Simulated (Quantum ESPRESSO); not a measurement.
# Magnetic state of TbAs from several starts, part 2 of 2

Does TbAs prefer parallel or opposed moments, or none?

Quantum ESPRESSO 7.5; PBE with U = 6 eV on Tb f (atomic projectors); plane waves with SSSP 1.3 efficiency PBE potentials, no spin-orbit coupling.

So far, absolute magnetization (μB): step 2 (run 1, typed as ferro +) 6.14.

**4. Run 3 (antiferro q=(0,0,1/2) +−)**

This order needs a doubled cell of 4 atoms.

Input file pw.in:

```
&CONTROL
  calculation = 'scf'
  prefix = 'pwscf'
  outdir = './tmp'
  pseudo_dir = './pseudo'
  disk_io = 'nowf'
/
&SYSTEM
  ibrav = 0
  nat = 4
  ntyp = 3
  ecutwfc = 50
  ecutrho = 400
  nbnd = 33
  occupations = 'smearing'
  smearing = 'fd'
  degauss = 0.00367493
  nspin = 2
  starting_magnetization(1) = 0.3158
  starting_magnetization(2) = -0.3158
  starting_magnetization(3) = 0
/
&ELECTRONS
  conv_thr = 8d-09
  electron_maxstep = 150
  mixing_beta = 0.3
/
ATOMIC_SPECIES
Tb1   158.9254 Tb.paw.z_19.atompaw.wentzcovitch.v1.2.upf
Tb2   158.9254 Tb.paw.z_19.atompaw.wentzcovitch.v1.2.upf
As     74.9216 As.pbe-n-rrkjus_psl.0.2.UPF
CELL_PARAMETERS angstrom
   0.0000000000    2.9120000000    2.9120000000
   2.9120000000    0.0000000000    2.9120000000
   5.8240000000    5.8240000000    0.0000000000
ATOMIC_POSITIONS crystal
Tb1     0.5000000000    0.5000000000    0.2500000000
Tb2     0.5000000000    0.5000000000    0.7500000000
As      0.0000000000    0.0000000000    0.0000000000
As      0.0000000000    0.0000000000    0.5000000000
K_POINTS automatic
8 8 4 0 0 0
HUBBARD {atomic}
U Tb1-4f 6.0000
U Tb2-4f 6.0000
```

The run is started by

```sh
$ OMP_NUM_THREADS=1 mpirun -n 2 pw.x -nk 2 -in pw.in > pw.out
```

The log of the run:

```text
     [... lines left out ...]
Program PWSCF v.7.5 starts
     [... lines left out ...]
     number of atoms/cell      =            4
     [... lines left out ...]
     number of electrons       =        48.00
     number of Kohn-Sham states=           33
     kinetic-energy cutoff     =      50.0000  Ry
     charge density cutoff     =     400.0000  Ry
     scf convergence threshold =      8.0E-09
     [... lines left out ...]
     12 Sym. Ops., with inversion, found ( 6 have fractional translation)
     [... lines left out ...]
     number of k points=    35  Fermi-Dirac smearing, width (Ry)=  0.0037
     [... lines left out ...]
     iteration #100     ecut=    50.00 Ry     beta= 0.30
     [... lines left out ...]
     Magnetic moment per site  (integrated on atomic sphere of radius R)
     atom   1 (R=0.292)  charge= 16.4907  magn=  5.8061
     atom   2 (R=0.292)  charge= 16.3402  magn= -6.2889
     atom   3 (R=0.292)  charge=  3.9162  magn=  0.0052
     atom   4 (R=0.292)  charge=  3.9162  magn=  0.0052
     [... lines left out ...]
     Tr[ns(  1)] (up, down, total) =   7.01252  1.25268  8.26520
     [... lines left out ...]
     Tr[ns(  2)] (up, down, total) =   0.84500  7.01268  7.85768
     [... lines left out ...]
     the Fermi energy is    11.1696 ev
!    total energy              =   -1494.09581881 Ry
     estimated scf accuracy    <          7.3E-09 Ry
     smearing contrib. (-TS)   =      -0.01102178 Ry
     [... lines left out ...]
     total magnetization       =    -0.48 Bohr mag/cell
     absolute magnetization    =    12.33 Bohr mag/cell
     convergence has been achieved in 100 iterations
```

Elapsed: 18 min, on 2 MPI ranks of Arm Neoverse V2, shared host; peak memory 1.3 GiB.

Spin moment in the atom's sphere by atom:

```csv
atom,spin moment in the atom's sphere (μB)
Tb1,5.81
Tb2,-6.29
As3,0.01
As4,0.01
```

Read from the output:

```yaml
smearing_term_ts: 0.1500 eV
magnetization: -0.483 μB
absolute_magnetization: 12.33 μB
final_state: antiferromagnetic
```

**5. Start 4: no spin polarisation**

Input file pw.in:

```
&CONTROL
  calculation = 'scf'
  prefix = 'pwscf'
  outdir = './tmp'
  pseudo_dir = './pseudo'
  disk_io = 'nowf'
/
&SYSTEM
  ibrav = 0
  nat = 2
  ntyp = 2
  ecutwfc = 50
  ecutrho = 400
  nbnd = 19
  occupations = 'smearing'
  smearing = 'fd'
  degauss = 0.00367493
/
&ELECTRONS
  conv_thr = 4d-09
  electron_maxstep = 150
  mixing_beta = 0.3
/
ATOMIC_SPECIES
Tb    158.9254 Tb.paw.z_19.atompaw.wentzcovitch.v1.2.upf
As     74.9216 As.pbe-n-rrkjus_psl.0.2.UPF
CELL_PARAMETERS angstrom
   0.0000000000    2.9120000000    2.9120000000
   2.9120000000    0.0000000000    2.9120000000
   2.9120000000    2.9120000000    0.0000000000
ATOMIC_POSITIONS crystal
Tb      0.5000000000    0.5000000000    0.5000000000
As      0.0000000000    0.0000000000    0.0000000000
K_POINTS automatic
8 8 8 0 0 0
HUBBARD {atomic}
U Tb-4f 6.0000
```

The log of the run:

```text
     [... lines left out ...]
Program PWSCF v.7.5 starts
     [... lines left out ...]
     number of atoms/cell      =            2
     [... lines left out ...]
     number of electrons       =        24.00
     number of Kohn-Sham states=           19
     kinetic-energy cutoff     =      50.0000  Ry
     charge density cutoff     =     400.0000  Ry
     scf convergence threshold =      4.0E-09
     [... lines left out ...]
     48 Sym. Ops., with inversion, found
     [... lines left out ...]
     number of k points=    29  Fermi-Dirac smearing, width (Ry)=  0.0037
     [... lines left out ...]
     iteration # 29     ecut=    50.00 Ry     beta= 0.30
     [... lines left out ...]
     Tr[ns(  1)] =   8.73737
     [... lines left out ...]
     the Fermi energy is    10.3037 ev
!    total energy              =    -746.22305270 Ry
     estimated scf accuracy    <          3.9E-09 Ry
     smearing contrib. (-TS)   =      -0.01500239 Ry
     [... lines left out ...]
     convergence has been achieved in  29 iterations
```

Elapsed: 48 s, on 2 MPI ranks; peak memory 0.58 GiB.

Numbers from this step:

```yaml
smearing_term_ts: 0.2041 eV
final_state: non-magnetic (no spin polarisation)
```

**6. The states side by side**

An order is kept where moments of 0.15 μB or more survive with the typed signs; meshes match where a doubled cell samples the same k points as the first cell.

Orders:

```csv
start,final state,typed order kept,energy over the lowest (meV a seeded atom),largest site moment (μB),net moment (μB a cell of the first run),mesh matched,CPU time (s)
ferro +,ferromagnetic,yes,747.1,6.044,6.074,yes,90.28
"antiferro q=(0,1/2,1/2) +-",antiferromagnetic,yes,0,6.151,0.05523,yes,1905
"antiferro q=(0,0,1/2) +-",antiferromagnetic,yes,689.6,6.289,0.2414,yes,2163
no spin polarisation,non-magnetic,-,11912,0,0,yes,96.65
```

**7. Fillings of the first corrected shells**

```csv
start,type,spin,occupation numbers
ferro +,Tb,up,1.002 1.002 1.002 1.002 1.002 1.002 1.002
ferro +,Tb,down,0.001 0.003 0.003 0.003 0.342 0.342 0.342
"antiferro q=(0,1/2,1/2) +-",Tb1,up,1.002 1.002 1.002 1.002 1.002 1.002 1.002
"antiferro q=(0,1/2,1/2) +-",Tb1,down,0.001 0.003 0.003 0.004 0.010 0.010 0.997
"antiferro q=(0,1/2,1/2) +-",Tb2,up,0.001 0.009 0.009 0.016 0.227 0.342 0.342
"antiferro q=(0,1/2,1/2) +-",Tb2,down,1.002 1.002 1.002 1.002 1.002 1.002 1.002
"antiferro q=(0,0,1/2) +-",Tb1,up,1.001 1.001 1.002 1.002 1.002 1.002 1.002
"antiferro q=(0,0,1/2) +-",Tb1,down,0.000 0.002 0.003 0.003 0.006 0.619 0.619
"antiferro q=(0,0,1/2) +-",Tb2,up,0.120 0.120 0.120 0.120 0.121 0.122 0.122
"antiferro q=(0,0,1/2) +-",Tb2,down,1.002 1.002 1.002 1.002 1.002 1.002 1.002
```

**8. Results**

| Quantity | Value |
| --- | --- |
| moments, largest by run | 6.04, 6.15, 6.29, 0 μB |
| spread of the energies of the runs with moments | 747 meV a seeded atom |

**Reading.** Under a U these runs seem to end in unlike orbital states: the fillings of their corrected shells differ, or their energies lie too far apart for exchange alone. The differences are then no exchange energies, and the ranking says little of the magnetic order. Seeding all runs from one set of occupation matrices is the usual remedy. Open 4f shells have many stationary orbital fillings, so the state need not be the lowest, and spin-only moments miss the orbital part.

[Logs and program files are shortened in this print: banners, set-up blocks, solver, clock and traceback lines can be left out without a mark of their own.]

[Logs are printed without paths, hosts, clocks, repeated set-up lines and the standing remarks that a program may print on its own settings, such as how far it seeks lower states.]

[Hosts, paths, dates, database ids (printed as entryN), source tags and the programs' standing remarks are cut or masked in the printed files.]

[Where a cell is said to come from a database of computed structures, the database is the Materials Project.]
